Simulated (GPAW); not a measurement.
SnSe2 (P-3m1), treated twice.

The structure is trigonal, space group P-3m1 (No. 164). The conventional cell has a = 3.811 Å, b = 3.811 Å, c = 6.136 Å, α = 90.00°, β = 90.00°, γ = 120.00°. Nearest to Sn lie 6 Se at 2.68 Å. Se has 3 Sn at 2.68 Å nearest. Farther neighbours and most contacts between anions are not listed.

```xyz
3
Lattice="3.8110 0.0000 0.0000 -1.9055 3.3004 0.0000 0.0000 0.0000 6.1360" Properties=species:S:1:pos:R:3 pbc="T T T"
Sn    0.0000    0.0000    0.0000
Se    0.0000    2.2003    1.5279
Se    1.9055    1.1001    4.6081
```

The cell and positions come from the Crystallography Open Database and are kept as given unless a step says otherwise.

The first (GPAW, G0W0 on PBE, PAW, 6×6×4 mesh, 175 bands, screening to 100 eV, Godby-Needs plasmon pole) moved the gap on the mesh from 0.83 eV to 1.49 eV.

**Question.** What gap does the second give (GPAW, G0W0 with rALDA vertex on PBE, PAW, 6×6×4 mesh, 81 bands, screening to 60 eV, Godby-Needs plasmon pole)?

1.49 eV, that is −0.0005 eV from the first. 

These stock PAW sets were not made for GW; the filled d or f shell of Se lies in the frozen core, which bears on start and correction.

In the G0W0 with rALDA vertex run levels were corrected at 2 k points alone, so a gap called «on the mesh» is the least over those, and an edge elsewhere would be missed.

Measured cost of this study's runs, whether or not they are used above (GPAW, PBE, SnSe2, 3 atoms, k-mesh 6×6×4, cutoff 450 eV), all on 8 MPI ranks of AMD EPYC 7R43 (Zen 3), shared host:

| run | bands | screening cutoff | frequencies | wall time |
| --- | --- | --- | --- | --- |
| states at fixed density | 185 | – | – | 14 s |
| GW | 175 | 100 eV | plasmon pole | 6.9 min |
| GW | 81 | 60 eV | plasmon pole | 92 s |

Each time is that of one step. Some steps read the files of earlier runs, which need not all be listed here.

[Paths, hosts, dates, memory and timing lines, banners, echoed tables and standing remarks are left out of the program output.]

[Logs are printed without paths, hosts, clocks, repeated set-up lines and the standing remarks that a program may print on its own settings, such as how far it seeks lower states.]

[Runs of the session that timed out or met a known fault of the program may be left out.]

[Hosts, paths, dates, database ids (printed as entryN), source tags and the programs' standing remarks are cut or masked in the printed files.]
